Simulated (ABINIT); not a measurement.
## How the form of the self-energy moves the gap of TlBr (Pm-3m)

How much does the gap of TlBr (Pm-3m) depend on the approximation to the self-energy?

Program: ABINIT 10.8.3. Level of theory: PBE and many-body steps on it, plane waves. Results are calculated unless marked as measured.

### Step 1. The structure

The structure is cubic, space group Pm-3m (No. 221). The conventional cell has a = 3.980 Å, b = 3.980 Å, c = 3.980 Å, α = 90.00°, β = 90.00°, γ = 90.00°. Nearest to Tl lie 8 Br at 3.45 Å. Br has 8 Tl at 3.45 Å nearest. Farther neighbours and most contacts between anions are not listed.

Coordinates:

```cif
data_structure
_symmetry_space_group_name_H-M 'P 1'
_symmetry_Int_Tables_number 1
_cell_length_a 3.9800
_cell_length_b 3.9800
_cell_length_c 3.9800
_cell_angle_alpha 90.000
_cell_angle_beta 90.000
_cell_angle_gamma 90.000
_cell_volume 63.04
loop_
_atom_site_label
_atom_site_type_symbol
_atom_site_fract_x
_atom_site_fract_y
_atom_site_fract_z
_atom_site_occupancy
Tl1 Tl 0.00000 0.00000 0.00000 1
Br2 Br 0.50000 0.50000 0.50000 1
```

The cell and positions come from the Crystallography Open Database and are kept as given unless a step says otherwise. Spin-orbit coupling is left out unless a step names it.

### Step 2. Empty states on the mesh, 4×4×4 mesh, 398 bands

This step: ABINIT 10.8.3; DFT, PBE, plane waves, norm-conserving pseudopotentials.

The sums over transitions need many empty states on a uniform mesh; this step solves for them.

run.abi reads:

```
acell 3*1.0 Angstrom
rprim 
  3.980000000000 0.000000000000 0.000000000000
  0.000000000000 3.980000000000 0.000000000000
  0.000000000000 0.000000000000 3.980000000000
ntypat 2
znucl 81 35
natom 2
typat 1 2
xred 
  0.000000000000 0.000000000000 0.000000000000
  0.500000000000 0.500000000000 0.500000000000
pp_dirpath "pseudos"
pseudos "Tl.upf, Br.upf"
ecut 27
ngkpt 4 4 4
nshiftk 1
shiftk 0 0 0
kptopt 1
chksymbreak 0
irdden 1
istwfk *1
nband 398
prtvol 0
optdriver 6
gwr_task "HDIAGO"
paral_kgb 0
occopt 1
indata_prefix "in"
outdata_prefix "out"
tmpdata_prefix "tmp"
```

The run is started by

```console
OMP_NUM_THREADS=1 mpirun -n 8 abinit run.abi > log
```

The log of the run:

```text
.Version 10.8.3 of ABINIT. v10.8.2 released Aug 2026.

 Symmetries : space group Pm -3 m (#221); Bravais cP (primitive cubic)
[... echo of the input left out ...]
== DATASET  1 ==================================================================
-   mpi_nproc: 8, omp_nthreads: 1 (-1 if OMP is not activated)

--- !DatasetInfo
iteration_state: {dtset: 1, }
dimensions: {natom: 2, nkpt: 10, mband: 398, nsppol: 1, nspinor: 1, nspden: 1, mpw: 2897, }
cutoff_energies: {ecut:  27.0, pawecutdg:  -1.0, }
[...]
Direct band gap semiconductor
 Fundamental gap:     1.863 (eV)
   VBM:     2.190 (eV) at k: [ 5.0000E-01,  0.0000E+00,  0.0000E+00]
   CBM:     4.053 (eV) at k: [ 5.0000E-01,  0.0000E+00,  0.0000E+00]
 Direct gap:         1.863 (eV) at k: [ 5.0000E-01,  0.0000E+00,  0.0000E+00]

== END DATASET(S) ==============================================================
================================================================================

 -outvars: echo values of variables after computation  --------
           etotal      0.0000000000E+00
            nband         398
             nkpt          10
          spgroup         221
 [... the other variables as echoed above ...]

 Calculation completed.
```

The job ended after 44 s (8 MPI ranks of AMD EPYC 7R43, shared host; peak memory 4.1 GiB; 5.8 min of CPU time).

This step gave:

```yaml
gap: 1.863 eV
k_of_the_valence_top: 0.5, 0, 0
k_of_the_conduction_bottom: 0.5, 0, 0
least_direct_gap: 1.863 eV
k_points_computed: 10
lowest_point_of_the_top_converged_band_above_the_valence_top: 181.1187 eV
```

On this mesh the gap is 1.863 eV.

The density comes from a self-consistent run that is not shown.

### Step 3. Screening, 4×4×4 mesh, 390 bands, screening to 266.7 eV

The RPA dielectric matrix is built and inverted for each q.

This step: RPA screening on PBE, plane waves, norm-conserving pseudopotentials.

Changes to run.abi since step 2:

```diff
@@ -20,10 +20,11 @@
 chksymbreak 0
-irdden 1
 istwfk *1
-nband 398
-prtvol 0
-optdriver 6
-gwr_task "HDIAGO"
-paral_kgb 0
 occopt 1
+irdwfk 1
+optdriver 3
+nband 390
+ecuteps 9.8
+inclvkb 2
+awtr 1
+symchi 1
 indata_prefix "in"
```

The log of the run:

```text
.Version 10.8.3 of ABINIT. v10.8.2 released Aug 2026.

 Symmetries : space group Pm -3 m (#221); Bravais cP (primitive cubic)
[... echo of the input left out ...]
== DATASET  1 ==================================================================
-   mpi_nproc: 8, omp_nthreads: 1 (-1 if OMP is not activated)

--- !DatasetInfo
iteration_state: {dtset: 1, }
dimensions: {natom: 2, nkpt: 10, mband: 390, nsppol: 1, nspinor: 1, nspden: 1, mpw: 2897, }
cutoff_energies: {ecut:  27.0, pawecutdg:  -1.0, }
electrons: {nelect:   2.00000000E+01, charge:   0.00000000E+00, occopt:   1.00000000E+00, tsmear:   1.00000000E-02, }

 SCREENING: Calculation of the susceptibility and dielectric matrices

 Based on a program developped by R.W. Godby, V. Olevano, G. Onida, and L. Reining.
 Incorporated in ABINIT by V. Olevano, G.-M. Rignanese, and M. Torrent.
.Using double precision arithmetic ; gwpc =  8

[... cell and pseudopotentials left out ...]
--------------------------------------------------------------------------------

 ==== K-mesh for the wavefunctions ====
 Number of points in the irreducible wedge :    10
[... list of points left out ...]
 Together with 48 symmetry operations and time-reversal symmetry
 yields    64 points in the full Brillouin Zone.

 ==== Q-mesh for the screening function ====
 Number of points in the irreducible wedge :    10
[... list of points left out ...]
 Together with 48 symmetry operations and time-reversal symmetry
 yields    64 points in the full Brillouin Zone.

 setmesh: FFT mesh size selected  =    27x   27x   27
          total number of points  =        19683

 vcoul_init : cutoff-mode = AUXILIARY_FUNCTION
 q-points for optical limit:   1
     1)      0.000010    0.000020    0.000030

- screening: taking advantage of time-reversal symmetry
- Maximum band index for partially occupied states nbvw = 10
- Remaining bands to be divided among processors   nbcw = 380
- Number of bands treated by each node ~47

 Number of electrons calculated from density =   20.0000; Expected =   20.0000
 average of density, n =  0.047009
 r_s =    1.7189
 omega_plasma =   20.9145 [eV]

 calculating chi0 at frequencies [eV] :
  1    0.000000E+00    0.000000E+00
  2    0.000000E+00    2.091451E+01

--------------------------------------------------------------------------------
  q-point number  1        q = ( 0.000000, 0.000000, 0.000000) [r.l.u.]
--------------------------------------------------------------------------------
[... chi0 elements left out ...]
 For q-point:  0.000010 0.000020 0.000030
  dielectric constant =   6.5307
  dielectric constant without local fields =   7.7110

  Average fulfillment of the sum rule on Im[epsilon] for q-point    1 :    138.60  [%]
[... wings left out ...]
  q-point number  2        q = ( 0.250000, 0.000000, 0.000000) [r.l.u.]
--------------------------------------------------------------------------------
[... chi0 elements left out ...]
  Average fulfillment of the sum rule on Im[epsilon] for q-point    2 :    160.96  [%]

 [... 8 further q-points ...]
```

It took 3.1 min on 8 MPI ranks; peak memory 2.6 GiB; 25 min of CPU time.

This step gave:

| Item | Value |
| --- | --- |
| ε∞ with local fields, on this mesh, along the program's q direction | 6.531 |
| the same without local fields | 7.711 |
| plasma frequency | 20.91 eV |
| plane waves in the screening matrix | 619 |

Local fields lower ε∞ by 15 %. On a Γ-centred mesh this coarse the value itself is usually too large, while a short band sum pulls it down.

### Step 4. G0W0, Godby-Needs plasmon pole

The self-energy is evaluated for the states that the input lists, and the levels follow from it, in one-shot runs by the linearised quasiparticle equation.

This step: G0W0 on PBE, plane waves, norm-conserving pseudopotentials.

Changes to run.abi since step 3:

```diff
@@ -23,8 +23,17 @@
 irdwfk 1
-optdriver 3
+optdriver 4
 nband 390
+gwcalctyp 0
+ecutsigx 27
+symsigma 1
+nkptgw 2
+kptgw 
+  0.5000000000 0.0000000000 0.0000000000
+  0.0000000000 0.0000000000 0.0000000000
+bdgw 
+  8 13
+  8 12
 ecuteps 9.8
-inclvkb 2
-awtr 1
-symchi 1
+irdscr 1
+ppmodel 1
 indata_prefix "in"
```

The log of the run:

```text
.Version 10.8.3 of ABINIT. v10.8.2 released Aug 2026.

 Symmetries : space group Pm -3 m (#221); Bravais cP (primitive cubic)
[... echo of the input left out ...]
== DATASET  1 ==================================================================
-   mpi_nproc: 8, omp_nthreads: 1 (-1 if OMP is not activated)

--- !DatasetInfo
iteration_state: {dtset: 1, }
dimensions: {natom: 2, nkpt: 10, mband: 390, nsppol: 1, nspinor: 1, nspden: 1, mpw: 2897, }
cutoff_energies: {ecut:  27.0, pawecutdg:  -1.0, }
electrons: {nelect:   2.00000000E+01, charge:   0.00000000E+00, occopt:   1.00000000E+00, tsmear:   1.00000000E-02, }

 SIGMA: Calculation of the GW corrections

 Based on a program developped by R.W. Godby, V. Olevano, G. Onida, and L. Reining.
 Incorporated in ABINIT by V. Olevano, G.-M. Rignanese, and M. Torrent.
.Using double precision arithmetic ; gwpc =  8

[... cell and pseudopotentials left out ...]
--------------------------------------------------------------------------------

 ==== K-mesh for the wavefunctions ====
 Number of points in the irreducible wedge :    10
[... list of points left out ...]
 Together with 48 symmetry operations and time-reversal symmetry
 yields    64 points in the full Brillouin Zone.

 ==== Q-mesh for screening function ====
 Number of points in the irreducible wedge :    10
[... list of points left out ...]
 Together with 48 symmetry operations and time-reversal symmetry
 yields    64 points in the full Brillouin Zone.

 vcoul_init : cutoff-mode = AUXILIARY_FUNCTION
 q-points for optical limit:   1
     1)      0.000010    0.000020    0.000030
 setmesh: FFT mesh size selected  =    36x   36x   36
          total number of points  =        46656

 Number of electrons calculated from density =   20.0000; Expected =   20.0000
 average of density, n =  0.047009
 r_s =    1.7189
 omega_plasma =   20.9145 [eV]

 === KS Band Gaps ===
  >>>> For spin  1
   Minimum direct gap =   1.8632 [eV], located at k-point      :   0.5000  0.0000  0.0000
   Fundamental gap    =   1.8632 [eV], Top of valence bands at :   0.5000  0.0000  0.0000
                                       Bottom of conduction at :   0.5000  0.0000  0.0000
 SIGMA fundamental parameters:
 PLASMON POLE MODEL  1
 number of plane-waves for SigmaX                 2897
 number of plane-waves for SigmaC and W            619
 number of plane-waves for wavefunctions          2897
 number of bands                                   390
 number of independent spin polarizations            1
 number of spinorial components                      1
 number of k-points in IBZ                          10
 number of q-points in IBZ                          10
 number of symmetry operations                      48
 number of k-points in BZ                           64
 number of q-points in BZ                           64
 number of frequencies for dSigma/dE                 9
 frequency step for dSigma/dE [eV]                0.25
 number of omega for Sigma on real axis              0
 max omega for Sigma on real axis  [eV]           0.00
 zcut for avoiding poles [eV]                     0.10

 EPSILON^-1 parameters (SCR file):
 dimension of the eps^-1 matrix on file            619
 dimension of the eps^-1 matrix used               619
 number of plane-waves for wavefunctions          2897
 number of bands                                   390
 number of q-points in IBZ                          10
 number of frequencies                               2
 number of real frequencies                          1
 number of imag frequencies                          1

 matrix elements of self-energy operator (all in [eV])

 Perturbative Calculation

--- !SelfEnergy_ee
iteration_state: {dtset: 1, }
kpoint     : [   0.500,    0.000,    0.000, ]
spin       : 1
KS_gap     :    1.863
QP_gap     :    2.922
Delta_QP_KS:    1.059
data: !SigmaeeData |
     Band     E0 <VxcDFT>   SigX SigC(E0)      Z dSigC/dE  Sig(E)    E-E0       E
        8   1.391 -13.039 -16.517   2.117   0.782  -0.279 -14.103  -1.063   0.328
        9   1.391 -13.039 -16.517   2.117   0.782  -0.279 -14.103  -1.063   0.328
       10   2.190 -13.337 -15.807   1.026   0.794  -0.260 -14.483  -1.146   1.044
       11   4.053  -8.631  -5.809  -2.928   0.822  -0.217  -8.718  -0.087   3.966
       12   7.964  -9.444  -5.852  -3.497   0.812  -0.231  -9.368   0.077   8.040
       13   7.964  -9.444  -5.852  -3.497   0.812  -0.231  -9.368   0.077   8.040

--- !SelfEnergy_ee
iteration_state: {dtset: 1, }
kpoint     : [   0.000,    0.000,    0.000, ]
spin       : 1
KS_gap     :    8.318
QP_gap     :    9.752
Delta_QP_KS:    1.433
data: !SigmaeeData |
     Band     E0 <VxcDFT>   SigX SigC(E0)      Z dSigC/dE  Sig(E)    E-E0       E
        8   0.893 -12.379 -16.109   2.251   0.780  -0.281 -13.533  -1.154  -0.261
        9   0.893 -12.379 -16.109   2.251   0.780  -0.281 -13.533  -1.154  -0.261
       10   0.893 -12.379 -16.109   2.251   0.780  -0.281 -13.533  -1.154  -0.261
       11   9.211  -8.096  -3.650  -4.104   0.818  -0.222  -7.816   0.280   9.490
       12   9.211  -8.096  -3.650  -4.104   0.818  -0.222  -7.816   0.280   9.490

== END DATASET(S) ==============================================================
================================================================================

 -outvars: echo values of variables after computation  --------
           etotal      0.0000000000E+00
            nband         390
             nkpt          10
          spgroup         221
 [... the other variables as echoed above ...]

 Calculation completed.
```

Wall time 3.3 min (8 MPI ranks); peak memory 4 GiB; 27 min of CPU time.

Numbers from this step:

| Property | Result |
| --- | --- |
| G0W0 gap on the points computed | 2.922 eV |
| starting gap on the mesh | 1.863 eV |
| k of the valence top | 0.5, 0, 0 |
| k of the conduction bottom | 0.5, 0, 0 |
| Z at the valence top | 0.794 |
| Z at the conduction bottom | 0.822 |
| least direct G0W0 gap on the computed points | 2.922 eV |

The gap on the mesh goes from 1.86 eV to 2.92 eV, a correction of +1.06 eV.

### Step 5. G0W0, Hybertsen-Louie plasmon pole

Changes to run.abi since step 4:

```diff
@@ -37,3 +37,3 @@
 irdscr 1
-ppmodel 1
+ppmodel 2
 indata_prefix "in"
```

The log of the run:

```text
.Version 10.8.3 of ABINIT. v10.8.2 released Aug 2026.

 Symmetries : space group Pm -3 m (#221); Bravais cP (primitive cubic)
[... echo of the input left out ...]
== DATASET  1 ==================================================================
-   mpi_nproc: 8, omp_nthreads: 1 (-1 if OMP is not activated)

--- !DatasetInfo
iteration_state: {dtset: 1, }
dimensions: {natom: 2, nkpt: 10, mband: 390, nsppol: 1, nspinor: 1, nspden: 1, mpw: 2897, }
cutoff_energies: {ecut:  27.0, pawecutdg:  -1.0, }
electrons: {nelect:   2.00000000E+01, charge:   0.00000000E+00, occopt:   1.00000000E+00, tsmear:   1.00000000E-02, }

 SIGMA: Calculation of the GW corrections

 Based on a program developped by R.W. Godby, V. Olevano, G. Onida, and L. Reining.
 Incorporated in ABINIT by V. Olevano, G.-M. Rignanese, and M. Torrent.
.Using double precision arithmetic ; gwpc =  8

[... cell and pseudopotentials left out ...]
--------------------------------------------------------------------------------

 ==== K-mesh for the wavefunctions ====
 Number of points in the irreducible wedge :    10
[... list of points left out ...]
 Together with 48 symmetry operations and time-reversal symmetry
 yields    64 points in the full Brillouin Zone.

 ==== Q-mesh for screening function ====
 Number of points in the irreducible wedge :    10
[... list of points left out ...]
 Together with 48 symmetry operations and time-reversal symmetry
 yields    64 points in the full Brillouin Zone.

 vcoul_init : cutoff-mode = AUXILIARY_FUNCTION
 q-points for optical limit:   1
     1)      0.000010    0.000020    0.000030
 setmesh: FFT mesh size selected  =    36x   36x   36
          total number of points  =        46656

 Number of electrons calculated from density =   20.0000; Expected =   20.0000
[...]
number of omega for Sigma on real axis              0
 max omega for Sigma on real axis  [eV]           0.00
 zcut for avoiding poles [eV]                     0.10

 EPSILON^-1 parameters (SCR file):
 dimension of the eps^-1 matrix on file            619
 dimension of the eps^-1 matrix used               619
 number of plane-waves for wavefunctions          2897
 number of bands                                   390
 number of q-points in IBZ                          10
 number of frequencies                               2
 number of real frequencies                          1
 number of imag frequencies                          1

 matrix elements of self-energy operator (all in [eV])

 Perturbative Calculation

--- !SelfEnergy_ee
iteration_state: {dtset: 1, }
kpoint     : [   0.500,    0.000,    0.000, ]
spin       : 1
KS_gap     :    1.863
QP_gap     :    3.026
Delta_QP_KS:    1.163
data: !SigmaeeData |
     Band     E0 <VxcDFT>   SigX SigC(E0)      Z dSigC/dE  Sig(E)    E-E0       E
        8   1.391 -13.039 -16.517   1.661   0.822  -0.217 -14.531  -1.492  -0.101
        9   1.391 -13.039 -16.517   1.661   0.822  -0.217 -14.531  -1.492  -0.101
       10   2.190 -13.337 -15.807   0.654   0.828  -0.207 -14.841  -1.504   0.687
[...]
--- !SelfEnergy_ee
iteration_state: {dtset: 1, }
kpoint     : [   0.000,    0.000,    0.000, ]
spin       : 1
KS_gap     :    8.318
QP_gap     :    9.995
Delta_QP_KS:    1.677
data: !SigmaeeData |
     Band     E0 <VxcDFT>   SigX SigC(E0)      Z dSigC/dE  Sig(E)    E-E0       E
[...]
11   9.211  -8.096  -3.650  -4.338   0.851  -0.175  -8.004   0.092   9.303
       12   9.211  -8.096  -3.650  -4.338   0.851  -0.175  -8.004   0.092   9.303

== END DATASET(S) ==============================================================
================================================================================

 -outvars: echo values of variables after computation  --------
           etotal      0.0000000000E+00
            nband         390
             nkpt          10
          spgroup         221
 [... the other variables as echoed above ...]

 Calculation completed.
```

Run time: 3.4 min. Hardware: 8 MPI ranks; peak memory 3.6 GiB; 27 min of CPU time.

This step gave:

- G0W0 gap on the points computed: 3.026 eV
- starting gap on the mesh: 1.863 eV
- k of the valence top: 0.5, 0, 0
- k of the conduction bottom: 0.5, 0, 0
- Z at the valence top: 0.828
- Z at the conduction bottom: 0.85
- least direct G0W0 gap on the computed points: 3.026 eV

Against G0W0 in ABINIT (4×4×4 mesh, 390 bands, screening to 266.7 eV, Godby-Needs plasmon pole), the gap moves by +0.104 eV.

(Part 1 of 2 ends here.)

[Paths, hosts, dates, memory and timing lines, banners, echoed tables and standing remarks are left out of the program output.]

[Logs are printed without paths, hosts, clocks, repeated set-up lines and the standing remarks that a program may print on its own settings, such as how far it seeks lower states.]

[Runs of the session that timed out or met a known fault of the program may be left out.]

[Hosts, paths, dates, database ids (printed as entryN), source tags and the programs' standing remarks are cut or masked in the printed files.]

[G0W0 gaps are taken among the corrected bands and points alone; a level outside them can change the order at an edge.]

[Where the unnamed code stands beside ABINIT at settings called matched, ABINIT's density can come from a denser mesh and the files from another edition; pairs whose starting gaps differed by over 0.03 eV were left out, so agreement reads better than it is.]
